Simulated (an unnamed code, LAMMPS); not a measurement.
# Hybrid functionals on amorphous Si0.8Ge0.2 (141 atoms)

Wanted: a ladder of functionals for amorphous Si0.8Ge0.2 (141 atoms) at one geometry.

Main program and level: unnamed code; Kohn-Sham DFT, PBE, PAW (set soft_2), plane waves.

Most raw output is cut from this account.

In doubt: the hybrid run may have settled on a false gap or state (step 4), so the values of those runs are not to be relied on; a hybrid run on one k-point (step 4), which bears on gaps, levels and energies.

## (1) The structure

The cell holds 141 atoms: 113 Si and 28 Ge. Its edges and angles: a = 14.380 Å, b = 14.380 Å, c = 14.380 Å, α = 90.0°, β = 90.0°, γ = 90.0°. 141 atoms (113 Si, 28 Ge) placed at random at 2.91 g/cm³, melted at 3500 K for 10 ps at fixed volume with the Tersoff potential (Tersoff, Phys. Rev. B 39, 5566 (1989)). Quenched from 3500 K to 300 K at 10 K/ps and fixed volume, held 5 ps, then minimised at fixed cell.

Limits known from the start: The quench rate of 10 K/ps far exceeds what a furnace or splat quench reaches, so expect more defects and frozen-in strain than in a real sample. The network of bonds at the start is that of the classical potential that made the cell, and needn't be the one that DFT or experiment would give. Sampling is at Γ alone, for a cell whose shortest periodic width is 14 Å.

## (2) The classical run that made the cell

A classical potential supplies the starting structure, since it reaches far longer times than DFT.

This step: classical MD, Tersoff potential (Tersoff, Phys. Rev. B 39, 5566 (1989)) (LAMMPS 22 Jul 2025 - Update 4).

File in.lmp:

```
# melt-quench of Si113Ge28
units metal
atom_style atomic
boundary p p p
region box block 0 14.3798 0 14.3798 0 14.3798
create_box 2 box
mass 1 28.0850   # Si
mass 2 72.6300   # Ge
create_atoms 1 random 113 702707 NULL overlap 1.99 maxtry 2000
create_atoms 2 random 28 702714 NULL overlap 1.99 maxtry 2000
pair_style tersoff
pair_coeff * * SiCGe.tersoff Si(D) Ge
neigh_modify delay 0 every 1 check yes
thermo_style custom step time temp pe press density
thermo_modify norm yes
timestep 0.001
thermo 100
min_style cg
minimize 1e-4 1e-4 200 2000
reset_timestep 0
velocity all create 3500 702708 mom yes dist gaussian
fix lim all nve/limit 0.05
fix lan all langevin 3500 3500 0.1 702709 zero yes
thermo 500
run 1000 post no
unfix lim
unfix lan
thermo 1666
fix md all nvt temp 3500 3500 0.1
run 10000 post no
unfix md
thermo 32000
fix md all nvt temp 3500 300 0.1
run 320000 post no
unfix md
thermo 2500
fix md all nvt temp 300 300 0.1
run 5000 post no
unfix md
thermo 100
min_style cg
minimize 0 1e-3 2000 20000
write_dump all custom glass.dump id type xs ys zs modify sort id
```

Launch:

```console
$ lmp -in in.lmp -log none -nocite
```

## (3) Plane-wave single point

This run is the reference for what follows, at a cutoff of 420 eV.

File input.yaml:

```yaml
crystal:
  lattice:
    - [14.3798, 0.0, 0.0]
    - [0.0, 14.3798, 0.0]
    - [0.0, 0.0, 14.3798]
  atoms:
    - { symbol: Si, position: [0.07589, 0.14971, 0.41332] }
    - { symbol: Si, position: [0.13246, 0.64311, 0.41429] }
    - { symbol: Si, position: [0.58541, 0.59978, 0.58759] }
    - { symbol: Si, position: [0.05745, 0.29953, 0.34614] }
    - { symbol: Si, position: [0.74258, 0.94668, 0.21614] }
    - { symbol: Si, position: [0.4379, 0.83945, 0.98947] }
    - { symbol: Si, position: [0.91545, 0.35099, 0.28496] }
    - { symbol: Si, position: [0.09072, 0.09958, 0.69401] }
    - { symbol: Si, position: [0.29767, 0.08366, 0.96682] }
    - { symbol: Si, position: [0.16472, 0.32612, 0.22946] }
    - { symbol: Si, position: [0.34497, 0.09348, 0.81198] }
    - { symbol: Si, position: [0.43791, 0.61268, 0.36984] }
    - { symbol: Si, position: [0.82315, 0.36499, 0.53106] }
    - { symbol: Si, position: [0.30945, 0.36398, 0.97556] }
    - { symbol: Si, position: [0.1346, 0.05198, 0.96] }
    - { symbol: Si, position: [0.16609, 0.92604, 0.18356] }
    - { symbol: Si, position: [0.6017, 0.77536, 0.60684] }
    - { symbol: Si, position: [0.69588, 0.06985, 0.32694] }
    - { symbol: Si, position: [0.21393, 0.8017, 0.56834] }
    - { symbol: Si, position: [0.64819, 0.20409, 0.2205] }
    - { symbol: Si, position: [0.11347, 0.82382, 0.43022] }
    - { symbol: Si, position: [0.17392, 0.80757, 0.06996] }
    - { symbol: Si, position: [0.88181, 0.09793, 0.86632] }
    - { symbol: Si, position: [0.96583, 0.71714, 0.61673] }
    - { symbol: Si, position: [0.44508, 0.20152, 0.29069] }
    - { symbol: Si, position: [0.46222, 0.26228, 0.64829] }
    - { symbol: Si, position: [0.54689, 0.47016, 0.33481] }
    - { symbol: Si, position: [0.95683, 0.98262, 0.64122] }
    - { symbol: Si, position: [0.26738, 0.56982, 0.2133] }
    - { symbol: Si, position: [0.60104, 0.9277, 0.5428] }
    - { symbol: Si, position: [0.43513, 0.77156, 0.58216] }
    - { symbol: Si, position: [0.32244, 0.0395, 0.55315] }
    [... 103 atom lines left out ...]
    - { symbol: Ge, position: [0.28177, 0.50272, 0.71366] }
    - { symbol: Ge, position: [0.2304, 0.68138, 0.89067] }
    - { symbol: Ge, position: [0.69628, 0.97542, 0.7862] }
    - { symbol: Ge, position: [0.68063, 0.29193, 0.58715] }
    - { symbol: Ge, position: [0.07791, 0.67011, 0.06107] }
    - { symbol: Ge, position: [0.6922, 0.34933, 0.99945] }
kpoints:
  mp_grid: { grid: [1, 1, 1] }
hamiltonian:
  xc: pbe
scf:
  occupations: { method: gaussian, width: 0.05 }
output:
  forces: true
  stress: true
  populations: true
  dos:
    method: { smearing: { sigma: 0.08 } }
    de: 0.1
    projected: { site_lists: { Ge: [Ge], Si: [Si] } }
  eigenvalues: true
  write_density: true
  write_potential: true
  volumetric_format: npy
```

Launch:

```console
$ dft run input.yaml --threads 4 --pin off --max-ram 15872MiB --backend cpu --events-out ev --progress --plain --runs-dir out
```

It took 99 s on 4 threads of Arm Neoverse V2, shared host; peak memory 4.3 GiB; 6.3 min of CPU time.

Numbers from this run:

- free energy: -192069.2062 eV
- free energy per atom: -1362.1930 eV/atom
- SCF cycles: 12
- pressure: 0.3624 GPa
- r.m.s. force component: 0.2301 eV/Å
- longest force: 1.126 eV/Å
- Fermi energy: 6.64 eV
- levels partly filled by over 2 per cent: 5
- spilling of the projection: 0.006942

The r.m.s. force component of 0.23 eV/Å and the pressure of 0.36 GPa set the scale for the differences below.

## (4) Functional HSE06

HSE06 mixes in a quarter of exact exchange at short range, which counters self-interaction, at a higher cost.

This step: Kohn-Sham DFT, HSE06, PAW (set soft_2), plane waves (unnamed code).

input.yaml: that of step 3 with these lines changed.

```diff
@@ -10,3 +10,3 @@
 hamiltonian:
-  xc: pbe
+  xc: hse06
 scf:
@@ -22,4 +22 @@
   eigenvalues: true
-  write_density: true
-  write_potential: true
-  volumetric_format: npy
```

Wall time 46 min (4 threads); peak memory 11 GiB; 3 h of CPU time.

The program notes that the band table was not solved further than the SCF left it, the gap may close elsewhere in the zone, the gap was narrow in the semilocal warm-up, the exchange threshold is loose for the stress and the SCF threshold is loose for the stress. Further notices: product built on unsolved table.

Forces differ from the reference by 75 meV/Å r.m.s., 33 % of their size; the pressure by -1.8 GPa. It took 46 min and 57 cycles; the reference's time can't be set against it, since the two runs asked for unlike analyses.

The run gave:

```yaml
free_energy: -192141.8941 eV
free_energy_per_atom: -1362.7085 eV/atom
scf_cycles: 57
pressure: -1.39 GPa
r_m_s_force_component: 0.2657 eV/Å
longest_force: 1.321 eV/Å
fermi_energy: 6.621 eV
levels_partly_filled_by_over_2_per_cent: 2
spilling_of_the_projection: 0.007011
```

Length of the force by element and coordination:

```
element  coordination  atoms  mean length of the force (eV/Å)  spread   least   most
     Ge           all     28                            0.365   0.181   0.110  0.871
     Ge             4     26                            0.368   0.186   0.110  0.871
     Ge             5      2                            0.320   0.087   0.233  0.407
     Si           all    113                            0.419   0.219  0.0484   1.32
     Si             3      1                            0.274       0   0.274  0.274
     Si             4     97                            0.407   0.220  0.0484   1.32
     Si             5     15                            0.504   0.196   0.173  0.783
```

Löwdin charges by element and coordination (they lack the spilled electrons, 0.042 e an atom on average):

```
element  coordination  atoms  mean charge (e)  spread    least     most
     Ge           all     28          -0.0094  0.0359  -0.0806   0.0692
     Ge             4     26          -0.0043  0.0319  -0.0568   0.0692
     Ge             5      2          -0.0763  0.0043  -0.0806  -0.0721
     Si           all    113           0.0547  0.0323  -0.0649    0.143
     Si             3      1           0.0451       0   0.0451   0.0451
     Si             4     97           0.0573  0.0319  -0.0649    0.143
     Si             5     15           0.0382  0.0309  -0.0181    0.089
```

States in the cell by windows of 1 eV, zero at the Fermi level; the larger projections on atomic orbitals stand beside the total:

```
from (eV)  to (eV)  total  Si p  Si s  Ge p  Ge s
      -14      -13   13.1   2.3   7.3   0.6   2.9
      -13      -12   31.9   7.2  16.9   2.0   5.6
      -12      -11   29.6   7.6  15.2   1.9   4.8
      -11      -10   48.0  13.6  24.5   3.2   6.5
      -10       -9   25.7   8.4  12.3   1.9   3.0
       -9       -8   33.2  11.9  14.5   2.9   3.7
       -8       -7   33.5  14.3  13.0   3.1   2.9
       -7       -6   33.9  17.3  10.5   3.7   2.1
       -6       -5   37.2  23.4   6.7   5.3   1.3
       -5       -4   58.2  42.4   4.6   9.6   1.0
       -4       -3   70.4  52.4   4.0  12.2   1.0
       -3       -2   71.0  52.4   3.0  14.0   0.7
       -2       -1   54.5  39.7   2.2  11.0   0.5
       -1        0   22.0  14.0   2.6   3.7   0.8
        0        1   27.2  15.3   4.9   3.9   1.3
        1        2   56.2  28.4  11.3   6.7   3.1
```

The curve was stored every 0.10 eV, coarse against its broadening of 0.08 eV, so these counts are rough.

Between -26 and -14 eV lie 2 more states.

The stored curve holds about 564 of the 844 electrons; the rest, give or take the few that broadening carries across the Fermi level, lie in deeper levels below its range.

The levels nearest the highest filled one (over half full), pooled over k-points and spins:

```
level less the highest filled one (eV)  occupation
                                -0.449           2
                                -0.280           2
                                -0.248           2
                                -0.155           2
                               -0.0369        1.98
                                     0         1.8
                                0.0889       0.217
                                 0.150       0.003
                                 0.194           0
                                 0.294           0
                                 0.369           0
                                 0.476           0
```

## (5) Functional r2SCAN (500 eV)

The meta-GGA r2SCAN uses the kinetic energy density as well as the density and its gradient. Besides, the cutoff goes from 420 to 500 eV.

This step: Kohn-Sham DFT, r2SCAN, PAW (set soft_2), plane waves (unnamed code).

input.yaml: that of step 4 with these lines changed.

```diff
@@ -10,3 +10,3 @@
 hamiltonian:
-  xc: hse06
+  xc: r2scan
 scf:
```

The job ended after 2.9 min (4 threads; peak memory 8.5 GiB).

Forces differ from the reference by 70 meV/Å r.m.s., 30 % of their size; the pressure by -1.5 GPa. It took 2.9 min and 12 cycles; the reference's time can't be set against it, since the two runs asked for unlike analyses.

## (6) Functional LDA

LDA has no gradient correction and tends to overbind.

This step: Kohn-Sham DFT, LDA, PAW (set soft_2), plane waves (unnamed code).

input.yaml: that of step 5 with these lines changed.

```diff
@@ -10,3 +10,3 @@
 hamiltonian:
-  xc: r2scan
+  xc: lda
 scf:
```

Elapsed: 83 s, on 4 threads; peak memory 4.1 GiB; 5.4 min of CPU time.

Forces differ from the reference by 49 meV/Å r.m.s., 21 % of their size; the pressure by -3.5 GPa.

## (7) Functional PBEsol

PBEsol restores the gradient expansion of exchange for slowly varying densities and usually gives shorter bonds in solids than PBE.

This step: Kohn-Sham DFT, PBEsol, PAW (set soft_2), plane waves (unnamed code).

input.yaml: that of step 6 with these lines changed.

```diff
@@ -10,3 +10,3 @@
 hamiltonian:
-  xc: lda
+  xc: pbesol
 scf:
```

Run time: 87 s. Hardware: 4 threads; peak memory 4.3 GiB.

Forces differ from the reference by 28 meV/Å r.m.s., 12 % of their size; the pressure by -2.1 GPa.

## (8) Other settings

Changed here: scf.algorithm = "density_mixing", scf.convergence.dr2_threshold = 1e-08 and scf.lower_state_search = "off".

This step: Kohn-Sham DFT, PBE, PAW (set soft_2), plane waves (unnamed code).

input.yaml, the sections that differ from step 7:

```yaml
hamiltonian:
  xc: pbe
scf:
  occupations: { method: gaussian, width: 0.05 }
  algorithm: density_mixing
  convergence: { dr2_threshold: 1.0e-08 }
  lower_state_search: "off"
output:
  forces: true
  stress: true
  populations: true
  dos:
    method: { smearing: { sigma: 0.15 } }
    de: 0.1
    projected: { site_lists: { Ge: [Ge], Si: [Si] } }
  eigenvalues: true
# crystal, kpoints: as in step 7
```

Run time: 98 s. Hardware: 4 threads; peak memory 4.3 GiB.

Forces differ from the reference by 0.003 meV/Å r.m.s., 0.0012 % of their size.

## (9) The ladder side by side

Differences are against the plane-wave reference (Kohn-Sham DFT, PBE, PAW (set soft_2), plane waves), whose r.m.s. force component is 0.230 eV/Å. Energies are set beside the reference only for runs with its functional, potentials and electron count. Times are for 4 threads of Arm Neoverse V2, shared host. The reference's time includes grids, which some other runs skip.

```
                                                                                                       run  Δ force, r.m.s. (meV/Å)  share of r.m.s. force (%)  Δ energy (meV/atom)  Δ pressure (GPa)  cycles     time  host memory (GiB)
                                                                                                 reference                        -                          -                    -                 -      12     99 s                4.3
                                                                                          functional HSE06                     75.1                       32.6                    -             -1.75      57   46 min                 11
                                                                                functional r2SCAN (500 eV)                     69.7                       30.3                    -             -1.51      12  2.9 min                8.5
                                                                                            functional LDA                     49.0                       21.3                    -             -3.53      12     83 s                4.1
                                                                                         functional PBEsol                     28.0                       12.2                    -             -2.06      12     87 s                4.3
scf.algorithm = "density_mixing", scf.convergence.dr2_threshold = 1e-08 and scf.lower_state_search = "off"                    0.003                     0.0012                    0                 0      14     98 s                4.3
```

(Continued in part 2 of 2.)

[Logs are printed without paths, hosts, clocks, repeated set-up lines and the standing remarks that a program may print on its own settings, such as how far it seeks lower states.]

[Hosts, paths, dates, database ids (printed as entryN), source tags and the programs' standing remarks are cut or masked in the printed files.]
